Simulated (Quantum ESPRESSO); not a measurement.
# EuF2: parallel and opposed starts, part 2 of 2

Aim: find out which collinear order of EuF2 costs least.

Quantum ESPRESSO 7.5; PBE; plane waves with SSSP 1.3 efficiency PBE potentials, no spin-orbit coupling.

So far: Set-up; Start 1: ferro +; Run 2, typed as antiferro q=(0,1/2,1/2) +−.

The database entry behind the starting cell differs from later determinations by our own check (about 0.8 % short), so it need not match the best structure at ambient conditions.

### 4. Run 3 (antiferro q=(0,0,1/2) +−)

This order needs a doubled cell of 6 atoms.

Contents of pw.in:

```
&CONTROL
  calculation = 'scf'
  prefix = 'pwscf'
  outdir = './tmp'
  pseudo_dir = './pseudo'
  disk_io = 'nowf'
/
&SYSTEM
  ibrav = 0
  celldm(1) = 8
  nat = 6
  ntyp = 3
  ecutwfc = 50
  ecutrho = 400
  nbnd = 48
  occupations = 'smearing'
  smearing = 'fd'
  degauss = 0.00367493
  nspin = 2
  starting_magnetization(1) = 0.4118
  starting_magnetization(2) = -0.4118
  starting_magnetization(3) = 0
/
&ELECTRONS
  conv_thr = 1.2d-08
  electron_maxstep = 150
  mixing_beta = 0.3
/
ATOMIC_SPECIES
Eu1   151.9640 Eu.paw.z_17.atompaw.wentzcovitch.v1.2.upf
Eu2   151.9640 Eu.paw.z_17.atompaw.wentzcovitch.v1.2.upf
F      18.9984 f_pbe_v1.4.uspp.F.UPF
CELL_PARAMETERS alat
   0.0000000000000    0.6845532886457    0.6845532886457
   0.6845532886457    0.0000000000000    0.6845532886457
   1.3691065772914    1.3691065772914    0.0000000000000
ATOMIC_POSITIONS crystal
Eu1     0.0000000000    0.0000000000    0.0000000000
Eu2     0.0000000000    0.0000000000    0.5000000000
F       0.2500000000    0.2500000000    0.1250000000
F       0.2500000000    0.2500000000    0.6250000000
F       0.7500000000    0.7500000000    0.3750000000
F       0.7500000000    0.7500000000    0.8750000000
K_POINTS automatic
4 4 2 0 0 0
```

Command:

```sh
OMP_NUM_THREADS=1 mpirun -n 2 pw.x -nk 2 -in pw.in > pw.out
```

The program printed:

```text
     [... lines left out ...]
Program PWSCF v.7.5 starts
     [... lines left out ...]
     number of atoms/cell      =            6
     [... lines left out ...]
     number of electrons       =        62.00
     number of Kohn-Sham states=           48
     kinetic-energy cutoff     =      50.0000  Ry
     charge density cutoff     =     400.0000  Ry
     scf convergence threshold =      1.2E-08
     [... lines left out ...]
     12 Sym. Ops., with inversion, found
     [... lines left out ...]
     number of k points=     8  Fermi-Dirac smearing, width (Ry)=  0.0037
     [... lines left out ...]
     iteration # 18     ecut=    50.00 Ry     beta= 0.30
     [... lines left out ...]
     Magnetic moment per site  (integrated on atomic sphere of radius R)
     atom   1 (R=0.245)  charge= 13.6605  magn=  6.6746
     atom   2 (R=0.245)  charge= 13.6605  magn= -6.6746
     atom   3 (R=0.245)  charge=  7.2617  magn=  0.0002
     atom   4 (R=0.245)  charge=  7.2617  magn= -0.0002
     atom   5 (R=0.245)  charge=  7.2617  magn= -0.0002
     atom   6 (R=0.245)  charge=  7.2617  magn=  0.0002
     [... lines left out ...]
     the Fermi energy is    12.1282 ev
!    total energy              =   -1480.55573630 Ry
     estimated scf accuracy    <          5.6E-11 Ry
     smearing contrib. (-TS)   =      -0.00123105 Ry
     [... lines left out ...]
     total magnetization       =     0.00 Bohr mag/cell
     absolute magnetization    =    13.93 Bohr mag/cell
     convergence has been achieved in  18 iterations
```

It took 2.9 min on 2 MPI ranks of Arm Neoverse V1, shared host; peak memory 1.1 GiB; 5.8 min of CPU time.

Spin moment in the atom's sphere by atom:

```
atom  spin moment in the atom's sphere (μB)
 Eu1                                   6.67
 Eu2                                  -6.67
  F3                                   0.00
  F4                                   0.00
  F5                                   0.00
  F6                                   0.00
```

Read from the output:

- smearing term TS: 0.01675 eV
- magnetization: 0 μB
- absolute magnetization: 13.93 μB
- final state: antiferromagnetic

### 5. Run 4, typed as no spin polarisation

Contents of pw.in:

```
&CONTROL
  calculation = 'scf'
  prefix = 'pwscf'
  outdir = './tmp'
  pseudo_dir = './pseudo'
  disk_io = 'nowf'
/
&SYSTEM
  ibrav = 0
  celldm(1) = 8
  nat = 3
  ntyp = 2
  ecutwfc = 50
  ecutrho = 400
  nbnd = 29
  occupations = 'smearing'
  smearing = 'fd'
  degauss = 0.00367493
/
&ELECTRONS
  conv_thr = 6d-09
  electron_maxstep = 150
  mixing_beta = 0.3
/
ATOMIC_SPECIES
Eu    151.9640 Eu.paw.z_17.atompaw.wentzcovitch.v1.2.upf
F      18.9984 f_pbe_v1.4.uspp.F.UPF
CELL_PARAMETERS alat
   0.0000000000000    0.6845532886457    0.6845532886457
   0.6845532886457    0.0000000000000    0.6845532886457
   0.6845532886457    0.6845532886457    0.0000000000000
ATOMIC_POSITIONS crystal
Eu      0.0000000000    0.0000000000    0.0000000000
F       0.2500000000    0.2500000000    0.2500000000
F       0.7500000000    0.7500000000    0.7500000000
K_POINTS automatic
4 4 4 0 0 0
```

The program printed:

```text
     [... lines left out ...]
Program PWSCF v.7.5 starts
     [... lines left out ...]
     number of atoms/cell      =            3
     [... lines left out ...]
     number of electrons       =        31.00
     number of Kohn-Sham states=           29
     kinetic-energy cutoff     =      50.0000  Ry
     charge density cutoff     =     400.0000  Ry
     scf convergence threshold =      6.0E-09
     [... lines left out ...]
     48 Sym. Ops., with inversion, found
     [... lines left out ...]
     number of k points=     8  Fermi-Dirac smearing, width (Ry)=  0.0037
     [... lines left out ...]
     iteration # 13     ecut=    50.00 Ry     beta= 0.30
     [... lines left out ...]
     the Fermi energy is    12.2495 ev
!    total energy              =    -739.74218040 Ry
     estimated scf accuracy    <          3.7E-09 Ry
     smearing contrib. (-TS)   =      -0.01593441 Ry
     [... lines left out ...]
     convergence has been achieved in  13 iterations
```

Run time: 23 s. Hardware: 2 MPI ranks; peak memory 0.55 GiB; 45 s of CPU time.

Numbers from this step:

```
smearing term TS : 0.2168 eV
final state      : non-magnetic (no spin polarisation)
```

### 6. Energies of the orders

An order is kept where moments of 0.15 μB or more survive with the typed signs; meshes match where a doubled cell samples the same k points as the first cell.

Orders:

```
                     start        final state  typed order kept  energy over the lowest (meV a seeded atom)  largest site moment (μB)  net moment (μB a cell of the first run)  mesh matched  CPU time (s)
                   ferro +      ferromagnetic               yes                                           0                     6.677                                     6.97           yes         98.65
antiferro q=(0,1/2,1/2) +-  antiferromagnetic               yes                                       2.071                     6.674                                        0           yes         479.4
  antiferro q=(0,0,1/2) +-  antiferromagnetic               yes                                       1.331                     6.675                                        0           yes         350.4
      no spin polarisation       non-magnetic                 -                                        7290                         0                                        0           yes          45.4
```

### 7. Energy mapping

E = −Σ J e·e over ordered pairs of unit vectors, so each pair counts twice. As many shells are taken as there are differences of energy, so the couplings are solved for and no residual tests the model; further shells are folded in, and shells whose pairs keep their relative signs in all orders cancel and are not probed. Couplings from the energies:

```
 pair  distance (Å)  neighbours an atom   J (meV)
Eu-Eu         4.098                  12    0.1294
Eu-Eu         5.796                   6  -0.01857
```

### 8. The lowest state again, with its states saved

pw.in, as its differences from that of step 5:

```diff
@@ -5,3 +5,3 @@
   pseudo_dir = './pseudo'
-  disk_io = 'nowf'
+  disk_io = 'low'
 /
@@ -14,3 +14,3 @@
   ecutrho = 400
-  nbnd = 29
+  nbnd = 37
   occupations = 'smearing'
@@ -18,2 +18,5 @@
   degauss = 0.00367493
+  nspin = 2
+  starting_magnetization(1) = 0.4118
+  starting_magnetization(2) = 0
 /
```

The program printed:

```text
     [... lines left out ...]
Program PWSCF v.7.5 starts
     [... lines left out ...]
     number of atoms/cell      =            3
     [... lines left out ...]
     number of electrons       =        31.00
     number of Kohn-Sham states=           37
     kinetic-energy cutoff     =      50.0000  Ry
     charge density cutoff     =     400.0000  Ry
     scf convergence threshold =      6.0E-09
     [... lines left out ...]
     48 Sym. Ops., with inversion, found
     [... lines left out ...]
     number of k points=     8  Fermi-Dirac smearing, width (Ry)=  0.0037
     [... lines left out ...]
     iteration # 12     ecut=    50.00 Ry     beta= 0.30
     [... lines left out ...]
     Magnetic moment per site  (integrated on atomic sphere of radius R)
     atom   1 (R=0.245)  charge= 13.6592  magn=  6.6768
     atom   2 (R=0.245)  charge=  7.2617  magn=  0.0027
     atom   3 (R=0.245)  charge=  7.2617  magn=  0.0027
     [... lines left out ...]
     the Fermi energy is    12.1117 ev
!    total energy              =    -740.27796594 Ry
     estimated scf accuracy    <          6.7E-10 Ry
     smearing contrib. (-TS)   =      -0.00061588 Ry
     [... lines left out ...]
     total magnetization       =     6.97 Bohr mag/cell
     absolute magnetization    =     7.00 Bohr mag/cell
     convergence has been achieved in  12 iterations
```

The job ended after 40 s (2 MPI ranks; peak memory 0.58 GiB; 80 s of CPU time).

Numbers from this step:

- smearing term TS: 0.008379 eV
- magnetization: 6.97 μB
- absolute magnetization: 7.002 μB
- final state: ferromagnetic
- largest moment: 6.677 μB

### 9. Another way to count moments

projwfc.x projects the saved states on orthogonalised atomic orbitals of the pseudopotential files.

The program printed:

```text
[banner, memory and clock lines left out]
Program PROJWFC v.7.5 starts

     [... lines left out ...]
     file Eu.paw.z_17.atompaw.wentzcovitch.v1.2.upf: wavefunction(s)  6S 0P 5D 0D 4F 0F renormalized

     IMPORTANT: XC functional enforced from input :
     Exchange-correlation= PBE
                           (   1   4   3   4   0   0   0)
     Any further DFT definition will be discarded
     Please, verify this is what you really want

     G-vector sticks info

     Gaussian broadening (read from input): ngauss,degauss=   0    0.010000

     Calling projwave ....

  Problem Sizes
  natomwfc =           40
  nbnd     =           37
  nkstot   =           16
  npwx     =         1964
  nkb      =           48

     Atomic states used for projection
     (read from pseudopotential files):

     state #   1: atom   1 (Eu ), wfc  1 (l=0 m= 1)
     state #   2: atom   1 (Eu ), wfc  2 (l=0 m= 1)
     state #   3: atom   1 (Eu ), wfc  3 (l=1 m= 1)
     state #   4: atom   1 (Eu ), wfc  3 (l=1 m= 2)
     state #   5: atom   1 (Eu ), wfc  3 (l=1 m= 3)
     state #   6: atom   1 (Eu ), wfc  4 (l=1 m= 1)
     state #   7: atom   1 (Eu ), wfc  4 (l=1 m= 2)
     state #   8: atom   1 (Eu ), wfc  4 (l=1 m= 3)
     state #   9: atom   1 (Eu ), wfc  5 (l=2 m= 1)
     state #  10: atom   1 (Eu ), wfc  5 (l=2 m= 2)
     state #  11: atom   1 (Eu ), wfc  5 (l=2 m= 3)
     state #  12: atom   1 (Eu ), wfc  5 (l=2 m= 4)
     state #  13: atom   1 (Eu ), wfc  5 (l=2 m= 5)
     state #  14: atom   1 (Eu ), wfc  6 (l=2 m= 1)
[...]
state #  21: atom   1 (Eu ), wfc  7 (l=3 m= 3)
     state #  22: atom   1 (Eu ), wfc  7 (l=3 m= 4)
     state #  23: atom   1 (Eu ), wfc  7 (l=3 m= 5)
     state #  24: atom   1 (Eu ), wfc  7 (l=3 m= 6)
     state #  25: atom   1 (Eu ), wfc  7 (l=3 m= 7)
     state #  26: atom   1 (Eu ), wfc  8 (l=3 m= 1)
     state #  27: atom   1 (Eu ), wfc  8 (l=3 m= 2)
     state #  28: atom   1 (Eu ), wfc  8 (l=3 m= 3)
     state #  29: atom   1 (Eu ), wfc  8 (l=3 m= 4)
     state #  30: atom   1 (Eu ), wfc  8 (l=3 m= 5)
     state #  31: atom   1 (Eu ), wfc  8 (l=3 m= 6)
     state #  32: atom   1 (Eu ), wfc  8 (l=3 m= 7)
     state #  33: atom   2 (F  ), wfc  1 (l=0 m= 1)
     state #  34: atom   2 (F  ), wfc  2 (l=1 m= 1)
     state #  35: atom   2 (F  ), wfc  2 (l=1 m= 2)
     state #  36: atom   2 (F  ), wfc  2 (l=1 m= 3)
     state #  37: atom   3 (F  ), wfc  1 (l=0 m= 1)
     state #  38: atom   3 (F  ), wfc  2 (l=1 m= 1)
     state #  39: atom   3 (F  ), wfc  2 (l=1 m= 2)
     state #  40: atom   3 (F  ), wfc  2 (l=1 m= 3)

 [... projections of the bands left out ...]

Lowdin Charges:

     Atom #   1: total charge =  16.7121, s =  2.1623, p =  5.9411, d =  1.2172, f =  7.3915
                 spin up      =  11.8291, s =  1.0849,
                 spin up      =  11.8291, p =  2.9820, pz=  0.9940, px=  0.9940, py=  0.9940,
                 spin up      =  11.8291, d =  0.6641, dz2=  0.1091, dxz=  0.1487, dyz=  0.1487, dx2-y2=  0.1091, dxy=  0.1487,
                 spin up      =  11.8291, f =  7.0981, fz3=  0.9919, fxz2=  1.0210, fyz2=  1.0210, fzx2-zy2=  1.0386, fxyz=  1.0068, fx3-3xy2=  1.0094, f3yx2-y3=  1.0094,
                 spin down    =   4.8830, s =  1.0774,
                 spin down    =   4.8830, p =  2.9591, pz=  0.9864, px=  0.9864, py=  0.9864,
                 spin down    =   4.8830, d =  0.5531, dz2=  0.0705, dxz=  0.1374, dyz=  0.1374, dx2-y2=  0.0705, dxy=  0.1374,
                 spin down    =   4.8830, f =  0.2934, fz3=  0.0299, fxz2=  0.0431, fyz2=  0.0431, fzx2-zy2=  0.0511, fxyz=  0.0504, fx3-3xy2=  0.0378, f3yx2-y3=  0.0378,
                 polarization =   6.9461, s =  0.0075, p =  0.0229, d =  0.1110, f =  6.8047
     Atom #   2: total charge =   7.1147, s =  1.7395, p =  5.3752, d =  0.0000, f =  0.0000
                 spin up      =   3.5585, s =  0.8702,
                 spin up      =   3.5585, p =  2.6883, pz=  0.8961, px=  0.8961, py=  0.8961,
                 spin up      =   3.5585, d =  0.0000, dz2=  0.0000, dxz=  0.0000, dyz=  0.0000, dx2-y2=  0.0000, dxy=  0.0000,
                 spin up      =   3.5585, f =  0.0000, fz3=  0.0000, fxz2=  0.0000, fyz2=  0.0000, fzx2-zy2=  0.0000, fxyz=  0.0000, fx3-3xy2=  0.0000, f3yx2-y3=  0.0000,
                 spin down    =   3.5562, s =  0.8693,
                 spin down    =   3.5562, p =  2.6869, pz=  0.8956, px=  0.8956, py=  0.8956,
                 spin down    =   3.5562, d =  0.0000, dz2=  0.0000, dxz=  0.0000, dyz=  0.0000, dx2-y2=  0.0000, dxy=  0.0000,
                 spin down    =   3.5562, f =  0.0000, fz3=  0.0000, fxz2=  0.0000, fyz2=  0.0000, fzx2-zy2=  0.0000, fxyz=  0.0000, fx3-3xy2=  0.0000, f3yx2-y3=  0.0000,
                 polarization =   0.0024, s =  0.0009, p =  0.0015, d =  0.0000, f =  0.0000
     Atom #   3: total charge =   7.1147, s =  1.7395, p =  5.3752, d =  0.0000, f =  0.0000
                 spin up      =   3.5585, s =  0.8702,
                 spin up      =   3.5585, p =  2.6883, pz=  0.8961, px=  0.8961, py=  0.8961,
                 spin up      =   3.5585, d =  0.0000, dz2=  0.0000, dxz=  0.0000, dyz=  0.0000, dx2-y2=  0.0000, dxy=  0.0000,
                 spin up      =   3.5585, f =  0.0000, fz3=  0.0000, fxz2=  0.0000, fyz2=  0.0000, fzx2-zy2=  0.0000, fxyz=  0.0000, fx3-3xy2=  0.0000, f3yx2-y3=  0.0000,
                 spin down    =   3.5562, s =  0.8693,
                 spin down    =   3.5562, p =  2.6869, pz=  0.8956, px=  0.8956, py=  0.8956,
                 spin down    =   3.5562, d =  0.0000, dz2=  0.0000, dxz=  0.0000, dyz=  0.0000, dx2-y2=  0.0000, dxy=  0.0000,
                 spin down    =   3.5562, f =  0.0000, fz3=  0.0000, fxz2=  0.0000, fyz2=  0.0000, fzx2-zy2=  0.0000, fxyz=  0.0000, fx3-3xy2=  0.0000, f3yx2-y3=  0.0000,
                 polarization =   0.0024, s =  0.0009, p =  0.0015, d =  0.0000, f =  0.0000
     Spilling Parameter:   0.0019
```

Run time: 3.2 s. Hardware: 2 MPI ranks; peak memory 0.24 GiB; 6.4 s of CPU time.

```
atom  moment in the sphere (μB)  Löwdin moment (μB)  Löwdin charge (e)
 Eu1                      6.677               6.946             16.712
  F2                      0.003               0.002              7.115
  F3                      0.003               0.002              7.115
```

### 10. Summary of results

```
lowest state found                                                     : ferromagnetic (from ferro +)
largest site moment                                                    : 6.68 μB
next state with moments                                                : antiferromagnetic, 1.33 meV a seeded atom higher
state without moments                                                  : 7290 meV a seeded atom higher
J of the weightiest shell (Eu-Eu, 4.10 Å; E = −Σ J e·e, ordered pairs) : 0.129 meV
```

What this shows: The two lowest states lie so close that the mesh, the smearing, the functional or spin–orbit coupling could swap them. Forming the moments gains more than four times the spread of the orders, as local moments do. The largest moment changes by 0.041 % between the kept orders, as for well localised moments. The largest moment reads 6.68 μB in the sphere and 6.95 μB by Löwdin projection; a site moment hangs on how space is shared out. This is the lowest of 4 collinear or spinless starts, no proof of the ground state. The 4f shell is half filled, so the spin-only picture is fair. Without a U the 4f states are treated as itinerant, which they seldom are.

[Logs and program files are shortened in this print: banners, set-up blocks, solver, clock and traceback lines can be left out without a mark of their own.]

[Logs are printed without paths, hosts, clocks, repeated set-up lines and the standing remarks that a program may print on its own settings, such as how far it seeks lower states.]

[Hosts, paths, dates, database ids (printed as entryN), source tags and the programs' standing remarks are cut or masked in the printed files.]

[Where a cell is said to come from a database of computed structures, the database is the Materials Project.]
